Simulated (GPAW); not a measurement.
## ZrSeS (P3m1): G0W0 on several meshes in GPAW

Wanted: mesh dependence and cost of G0W0 for ZrSeS (P3m1).

Program: GPAW 26.7.0. Level of theory: LDA and many-body steps on it, plane waves. Results are calculated unless marked as measured.

**1. Starting point**

Symmetry: P3m1, No. 156, trigonal system. The conventional cell has a = 3.750 Å, b = 3.750 Å, c = 6.235 Å, α = 90.00°, β = 90.00°, γ = 120.00°. Nearest to Zr lie 3 S at 2.57 Å and 3 Se at 2.70 Å. Se has 3 Zr at 2.70 Å nearest. Nearest to S lie 3 Zr at 2.57 Å. Farther neighbours and most contacts between anions are not listed.

As a file:

```
Zr Se S
1.0
     3.75002    0.00000    0.00000
    -1.87501    3.24762    0.00000
     0.00000    0.00000    6.23482
Zr Se S
1 1 1
Cartesian
  1.8750 1.0825 0.0780
  0.0000 2.1651 4.6972
  0.0000 0.0000 1.4596
```

The cell and positions are those that the Materials Project relaxed with its own functionals (PBE, PBE+U or r2SCAN), kept fixed.

**2. Empty states on the mesh, 3×3×2 mesh, 358 bands**

This step: GPAW 26.7.0; DFT, LDA, plane waves, PAW.

The sums over transitions need many empty states on a uniform mesh; this step solves for them.

Input file run.py:

```python
import json
import numpy as np
from gpaw.mpi import world
from gpaw import GPAW

calc = GPAW('gs.gpw').fixed_density(kpts={'size': (3, 3, 2), 'gamma': True},
    parallel={'domain': 1, 'band': 1},
    txt='nscf.txt')
calc.diagonalize_full_hamiltonian(nbands=358)
calc.write('full.gpw', mode='all')
res = {}
kpts = calc.get_ibz_k_points()
res['kpts'] = kpts
res['eigenvalues'] = [calc.get_eigenvalues(kpt=k) for k in range(len(kpts))]
res['n_electrons'] = calc.get_number_of_electrons()

if world.rank == 0:
    with open('result.json', 'w') as f:
        json.dump(res, f, default=lambda x: x.tolist())
```

Command:

```
> mpirun -n 4 gpaw python run.py
```

Numbers of over 12 decimals in the logs are rounded to 6 here.

What it wrote:

```text
Diagonalizing LCAO Hamiltonian
Converting LCAO to pw mode
convergence criteria:
- Maximum integral of absolute [eigenst]ate change: 4e-08 eV^2 / valence electron
maximum number of iterations: 100

SCF iterations
|iter     |     time |      energy | eigst |  dens |
|iter:   1|  |             | +0.73 |       |
|iter:   2|  |             | -1.04 |       |
|iter:   3|  |             | -1.88 |       |
[...]
|iter:   8|  |             | -6.24 |       |
|iter:   9|  |             | -6.96 |       |
|iter:  10|  |             | -7.79c|       |
SCF steps: 10
  __  _  _
 | _ |_)|_||  |
 |__||  | ||/\| - 26.7.0

Input parameters:
  mode=PW(ecut=450.000000),
  convergence={'density': 1e-06, 'bands': -3},
  gpts=array([20, 20, 32]),
  kpts=MonkhorstPack(size=(3, 3, 2), gamma=True),
  maxiter=100,
  nbands=19,
  occupations=Occupations(name='fermi-dirac', width=0.001, fixmagmom=False),
  parallel={'domain': 1, 'band': 1},
  xc=XC(name='LDA')
Matrix size: 1677x1677
# Writing to full.gpw (mode='all')
  [... matrices ...]

timing:  # [seconds]
  Total: 9.760  # ━━━━━━━━━━━━━━━━━━━━━━━━━━━━━━━━━━━━━━━━━━━━━━━━━━━━━━━━━━━
```

Run time: 13 s. Hardware: 4 MPI ranks of Arm Neoverse V2, shared host; peak memory 1.4 GiB; 52 s of CPU time.

This step gave:

```yaml
gap: 0.7674 eV
k_of_the_valence_top: 0, 0, 0
k_of_the_conduction_bottom: 0.3333, 0, 0.5
least_direct_gap: 1.164 eV
k_points_computed: 6
lowest_point_of_the_top_converged_band_above_the_valence_top: 148.0286 eV
```

On this mesh the gap is 0.767 eV.

**3. 3×3×2**

G0W0 replaces the xc potential by the self-energy, built once from these orbitals. Only a window of levels is corrected, while the sums run over the empty bands that the input names.

This step: G0W0 on LDA, plane waves, PAW.

Input file run.py:

```python
import json
import numpy as np
from gpaw.mpi import world
from gpaw.response.g0w0 import G0W0

gw = G0W0('full.gpw',
    filename='gw',
    kpts=[0, 3],
    bands=(10, 14),
    ecut=48,
    nbands=57,
    integrate_gamma='WS',
    ppa=True)
gw.calculate()
res = {mode: {k: v for k, v in r.items() if k != 'sigma_eskwn'}
       for mode, r in gw.all_results.items()}

if world.rank == 0:
    with open('result.json', 'w') as f:
        json.dump(res, f, default=lambda x: x.tolist())
```

Command:

```
> mpirun -n 4 gpaw python run.py
```

What it wrote:

```text
Using integrator: PointIntegrator
FrequencyGridDescriptor(from 0.000+0.000j to 0.000+27.211j eV, 2 points)
Nonperiodic BCs:  [False False False]
Using integrator: PointIntegrator
FrequencyGridDescriptor(from 0.000+0.000j to 0.000+27.211j eV, 2 points)
Nonperiodic BCs:  [False False False]
  ___  _ _ _
 |   || | | |
 | | || | | |
 |__ ||_____|
 |___|

BZ k-points: Symmetries present (total): 6

  [... matrices ...]
18 k-points: 3 x 3 x 2 Monkhorst-Pack grid + [0.000000,0.000000,1/4]
6 k-points in the irreducible part of the Brillouin zone
       k-points in crystal coordinates                weights
   0:     0.00000000    0.00000000    0.00000000          1/18
   1:     0.00000000    0.00000000    0.50000000          1/18
   2:     0.33333333    0.00000000    0.00000000          6/18
   3:     0.33333333    0.00000000    0.50000000          6/18
   4:     0.33333333    0.33333333    0.00000000          2/18
   5:     0.33333333    0.33333333    0.50000000          2/18

Distributing spins, k-points and bands (1 x 2 x 4) over 4 processes
Number of blocks: 1

Quasi particle states:
k-points (IBZ indices): [0, 3]
Band range: (10, 14)
  [... matrices ...]
Computational parameters:
Plane wave cut-off: 48 eV
Number of bands: 57
Coulomb cutoff: None
Broadening: 0.1 eV

fxc modes: GW
Kernel: RPA
Using Godby-Needs plasmon-pole approximation:
  Fitting energy: i*E0, E0 = 1.000 Hartree
Summing all q:

Calculating screened Coulomb potential
No Coulomb truncation
FrequencyGridDescriptor(from 0.000+0.000j to 0.000+27.211j eV, 2 points)
Removing empty qpoint cache files...

Calculating chi0 body with:
    Ground state adapter containing:
    Number of spins: 1
    Number of kpoints: 18
    Number of irreducible kpoints: 6
    Number of completely occupied states: 12
    Number of partially occupied states: 12
    Occupied states memory: 2.34375 M / cpu

    Linear response parametrization:
    q_c: [0.0, 0.0, 0.0]
    Number of frequency points: 2
    Planewave cutoff: 48.0
    Number of bands: 57
    Number of planewaves: 55
    Broadening (eta): 1e-06
    comm.size: 4
    kncomm.size: 4
    blockcomm.size: 1

    Memory estimate of potentially large arrays:
        chi0_wGG: 0.092316 M / cpu
Integrating chi0 body.

Symmetries of q_c:
    Direct symmetries (Uq -> q): 6
    Indirect symmetries (TUq -> q): 6
In total 12 allowed symmetries.

  [... matrices ...]
6 groups of equivalent kpoints. 66.666667% reduction.

Integral kind: response function
Integrating chi0 head and wings.

Symmetries of q_c:
    Direct symmetries (Uq -> q): 6
    Indirect symmetries (TUq -> q): 6
In total 12 allowed symmetries.

  [... matrices ...]
6 groups of equivalent kpoints. 66.666667% reduction.

Integral kind: response function wings

Calculating chi0 body with:
    Ground state adapter containing:
    Number of spins: 1
    Number of kpoints: 18
    Number of irreducible kpoints: 6
    Number of completely occupied states: 12
    Number of partially occupied states: 12
    Occupied states memory: 2.34375 M / cpu

[... the further q-points ...]

Results:
f:      Occupation numbers
eps:     KS-eigenvalues [eV]
vxc:     KS vxc [eV]
exx:     Exact exchange [eV]
sigma:   Self-energies [eV]
dsigma:  Self-energy derivatives
Z:       Renormalization factors
qp:      QP-energies [eV]

k-point 0 (0): (0.000, 0.000, 0.000)                GW
band       f     eps     vxc     exx   sigma  dsigma       Z      qp
                                                                   GW
  10   1.000   4.686 -16.036 -18.076   2.385  -0.271   0.786   4.958
  11   1.000   4.686 -16.036 -18.076   2.385  -0.271   0.786   4.958
  12   0.000   5.850 -16.215 -10.107  -4.254  -0.275   0.785   7.306
  13   0.000   5.850 -16.215 -10.107  -4.254  -0.275   0.785   7.306

k-point 1 (3): (0.333, 0.000, 0.500)                GW
band       f     eps     vxc     exx   sigma  dsigma       Z      qp
                                                                   GW
  10   1.000   3.654 -15.413 -17.555   2.401  -0.277   0.783   3.857
  11   1.000   3.673 -15.051 -17.372   2.532  -0.280   0.781   3.838
  12   0.000   5.454 -14.948  -9.617  -3.808  -0.269   0.788   6.654
  13   0.000   7.241 -17.512 -10.909  -4.578  -0.289   0.776   8.812
```

Wall time 5.9 s (4 MPI ranks); peak memory 1.1 GiB; 23 s of CPU time.

This step gave:

| Property | Result |
| --- | --- |
| G0W0 gap on the points computed | 1.696 eV |
| least direct G0W0 gap on the computed points | 2.348 eV |
| Z at the valence top | 0.7865 |
| Z at the conduction bottom | 0.7883 |
| starting gap on the mesh | 0.7674 eV |
| k of the valence top | 0, 0, 0 |
| k of the conduction bottom | 0.3333, 0, 0.5 |

The gap on the mesh goes from 0.77 eV to 1.70 eV, a correction of +0.93 eV.

**4. Empty states on the mesh, 6×6×4 mesh, 67 bands**

This step: DFT, LDA, plane waves, PAW.

Input file run.py:

```python
import json
import numpy as np
from gpaw.mpi import world
from gpaw import GPAW

calc = GPAW('gs.gpw').fixed_density(kpts={'size': (6, 6, 4), 'gamma': True},
    nbands=78,
    convergence={'bands': 67},
    txt='nscf.txt')
calc.write('full.gpw', mode='all')
res = {}
kpts = calc.get_ibz_k_points()
res['kpts'] = kpts
res['eigenvalues'] = [calc.get_eigenvalues(kpt=k) for k in range(len(kpts))]
res['n_electrons'] = calc.get_number_of_electrons()

if world.rank == 0:
    with open('result.json', 'w') as f:
        json.dump(res, f, default=lambda x: x.tolist())
```

Command:

```
> mpirun -n 4 gpaw python run.py
```

What it wrote:

```text
Diagonalizing LCAO Hamiltonian
Converting LCAO to pw mode
convergence criteria:
- Maximum integral of absolute [eigenst]ate change: 4e-08 eV^2 / valence electron
maximum number of iterations: 100

SCF iterations
|iter     |     time |      energy | eigst |  dens |
|iter:   1|  |             | +3.79 |       |
|iter:   2|  |             | +2.53 |       |
|iter:   3|  |             | +1.35 |       |
[...]
|iter:  13|  |             | -6.72 |       |
|iter:  14|  |             | -7.22 |       |
|iter:  15|  |             | -7.77c|       |
SCF steps: 15
  __  _  _
 | _ |_)|_||  |
 |__||  | ||/\| - 26.7.0

Input parameters:
  mode=PW(ecut=450.000000),
  convergence={'bands': 67},
  gpts=array([20, 20, 32]),
  kpts=MonkhorstPack(size=(6, 6, 4), gamma=True),
  maxiter=100,
  nbands=78,
  occupations=Occupations(name='fermi-dirac', width=0.001, fixmagmom=False),
  parallel={},
  xc=XC(name='LDA')
# Writing to full.gpw (mode='all')
  [... matrices ...]

timing:  # [seconds]
  Total: 0.039  # ━━━━━━━━━━━━━━━━━━━━━━━━━━━━━━━━━━━━━━━━━━━━━━━━━━━━━━━━━━━
```

Run time: 16 s. Hardware: 4 MPI ranks; peak memory 0.76 GiB.

Numbers from this step:

```yaml
gap: 0.5767 eV
k_of_the_valence_top: 0, 0, 0
k_of_the_conduction_bottom: 0.5, 0.5, 0.5
least_direct_gap: 1.164 eV
k_points_computed: 24
lowest_point_of_the_top_converged_band_above_the_valence_top: 38.30 eV
```

On this mesh the gap is 0.577 eV.

**5. 6×6×4**

This step: G0W0 on LDA, plane waves, PAW.

Input file run.py:

```python
import json
import numpy as np
from gpaw.mpi import world
from gpaw.response.g0w0 import G0W0

gw = G0W0('full.gpw',
    filename='gw',
    kpts=[0, 23],
    bands=(10, 14),
    ecut=48,
    nbands=57,
    integrate_gamma='WS',
    ppa=True)
gw.calculate()
res = {mode: {k: v for k, v in r.items() if k != 'sigma_eskwn'}
       for mode, r in gw.all_results.items()}

if world.rank == 0:
    with open('result.json', 'w') as f:
        json.dump(res, f, default=lambda x: x.tolist())
```

Command:

```
> mpirun -n 4 gpaw python run.py
```

What it wrote:

```text
Using integrator: PointIntegrator
FrequencyGridDescriptor(from 0.000+0.000j to 0.000+27.211j eV, 2 points)
Nonperiodic BCs:  [False False False]
Using integrator: PointIntegrator
FrequencyGridDescriptor(from 0.000+0.000j to 0.000+27.211j eV, 2 points)
Nonperiodic BCs:  [False False False]
  ___  _ _ _
 |   || | | |
 | | || | | |
 |__ ||_____|
 |___|

BZ k-points: Symmetries present (total): 6

  [... matrices ...]
144 k-points: 6 x 6 x 4 Monkhorst-Pack grid + [1/12,1/12,1/8]
24 k-points in the irreducible part of the Brillouin zone
       k-points in crystal coordinates                weights
   0:     0.00000000    0.00000000    0.00000000          1/144
   1:     0.00000000    0.00000000    0.25000000          2/144
   2:     0.00000000    0.00000000    0.50000000          1/144
[...]
9:     0.33333333   -0.16666667    0.50000000          6/144
          ...
  23:     0.50000000    0.50000000    0.50000000          3/144

Distributing spins, k-points and bands (1 x 2 x 4) over 4 processes
Number of blocks: 1

Quasi particle states:
k-points (IBZ indices): [0, 23]
Band range: (10, 14)
  [... matrices ...]
Computational parameters:
Plane wave cut-off: 48 eV
Number of bands: 57
Coulomb cutoff: None
Broadening: 0.1 eV

fxc modes: GW
Kernel: RPA
Using Godby-Needs plasmon-pole approximation:
  Fitting energy: i*E0, E0 = 1.000 Hartree
Summing all q:

Calculating screened Coulomb potential
No Coulomb truncation
FrequencyGridDescriptor(from 0.000+0.000j to 0.000+27.211j eV, 2 points)
Removing empty qpoint cache files...

Calculating chi0 body with:
    Ground state adapter containing:
    Number of spins: 1
    Number of kpoints: 144
    Number of irreducible kpoints: 24
    Number of completely occupied states: 12
[...]
q_c: [1.3877787807814457e-17, 1.3877787807814457e-17, 0.0]
    Number of frequency points: 2
    Planewave cutoff: 48.0
    Number of bands: 57
    Number of planewaves: 55
    Broadening (eta): 1e-06
    comm.size: 4
    kncomm.size: 4
    blockcomm.size: 1

    Memory estimate of potentially large arrays:
        chi0_wGG: 0.092316 M / cpu
Integrating chi0 body.

Symmetries of q_c:
    Direct symmetries (Uq -> q): 6
    Indirect symmetries (TUq -> q): 6
In total 12 allowed symmetries.

  [... matrices ...]
24 groups of equivalent kpoints. 83.333333% reduction.

Integral kind: response function
Integrating chi0 head and wings.

Symmetries of q_c:
    Direct symmetries (Uq -> q): 6
    Indirect symmetries (TUq -> q): 6
In total 12 allowed symmetries.

  [... matrices ...]
24 groups of equivalent kpoints. 83.333333% reduction.

Integral kind: response function wings

Calculating chi0 body with:
    Ground state adapter containing:
    Number of spins: 1
    Number of kpoints: 144
    Number of irreducible kpoints: 24
    Number of completely occupied states: 12
    Number of partially occupied states: 12
[... the further q-points ...]

Results:
f:      Occupation numbers
eps:     KS-eigenvalues [eV]
vxc:     KS vxc [eV]
exx:     Exact exchange [eV]
sigma:   Self-energies [eV]
dsigma:  Self-energy derivatives
Z:       Renormalization factors
qp:      QP-energies [eV]

k-point 0 (0): (0.000, 0.000, 0.000)                GW
band       f     eps     vxc     exx   sigma  dsigma       Z      qp
                                                                   GW
  10   1.000   4.686 -16.036 -17.582   1.963  -0.268   0.788   5.014
  11   1.000   4.686 -16.036 -17.582   1.962  -0.268   0.788   5.014
  12   0.000   5.850 -16.215 -10.512  -3.912  -0.271   0.787   7.260
[...]
k-point 1 (23): (0.500, 0.500, 0.500)                GW
band       f     eps     vxc     exx   sigma  dsigma       Z      qp
                                                                   GW
[...]
12   0.000   5.263 -14.824  -9.934  -3.439  -0.266   0.790   6.409
  13   0.000   7.388 -18.029 -11.009  -4.838  -0.290   0.775   9.079
```

Elapsed: 44 s, on 4 MPI ranks; peak memory 1.7 GiB; 2.9 min of CPU time.

Numbers from this step:

- G0W0 gap on the points computed: 1.394 eV
- least direct G0W0 gap on the computed points: 2.245 eV
- Z at the valence top: 0.7885
- Z at the conduction bottom: 0.7901
- starting gap on the mesh: 0.5767 eV
- k of the valence top: 0, 0, 0
- k of the conduction bottom: 0.5, 0.5, 0.5

Against G0W0 in GPAW (3×3×2 mesh, 57 bands, screening to 48 eV, Godby-Needs plasmon pole), the gap moves by −0.302 eV.

**6. The runs together**

Times are wall times on 4 MPI ranks of Arm Neoverse V2, shared host, good to a factor of about two.

| run | mesh | bands | screening cutoff (eV) | DFT gap (eV) | gap on the mesh (eV) | direct (eV) | time |
| --- | --- | --- | --- | --- | --- | --- | --- |
| 3×3×2 | 3×3×2 | 57 | 48 | 0.767 | 1.696 | 2.348 | 5.9 s |
| 6×6×4 | 6×6×4 | 57 | 48 | 0.577 | 1.394 | 2.245 | 44 s |

**7. Outcome**

* 3×3×2: 1.696 eV
* 6×6×4: 1.394 eV
* known limits: not at the basis limit; no spin-orbit coupling; coarse k mesh

6×6×4: −0.302 eV against 3×3×2, −0.191 eV of it in the start. Bands and cutoff are finite, so the gap is not at the basis limit. The miss can reach some tenths of an eV and take either sign; the mesh is an error of its own. These stock PAW sets were not made for GW; the filled d or f shell of Se lies in the frozen core, which bears on start and correction. In the G0W0 runs levels were corrected at 2 k points alone, so a gap called «on the mesh» is the least over those, and an edge elsewhere would be missed. A denser mesh or path gives a starting gap of 0.58 eV: the GW mesh misses a band edge, so its gaps are not the fundamental one. The 3×3×2 mesh is coarse for this cell, which bears on the long-range parts of exchange and screening. The many-body steps are scalar-relativistic: spin-orbit coupling is not in them.

[Paths, hosts, dates, memory and timing lines, banners, echoed tables and standing remarks are left out of the program output.]

[Logs are printed without paths, hosts, clocks, repeated set-up lines and the standing remarks that a program may print on its own settings, such as how far it seeks lower states.]

[Runs of the session that timed out or met a known fault of the program may be left out.]

[Hosts, paths, dates, database ids (printed as entryN), source tags and the programs' standing remarks are cut or masked in the printed files.]
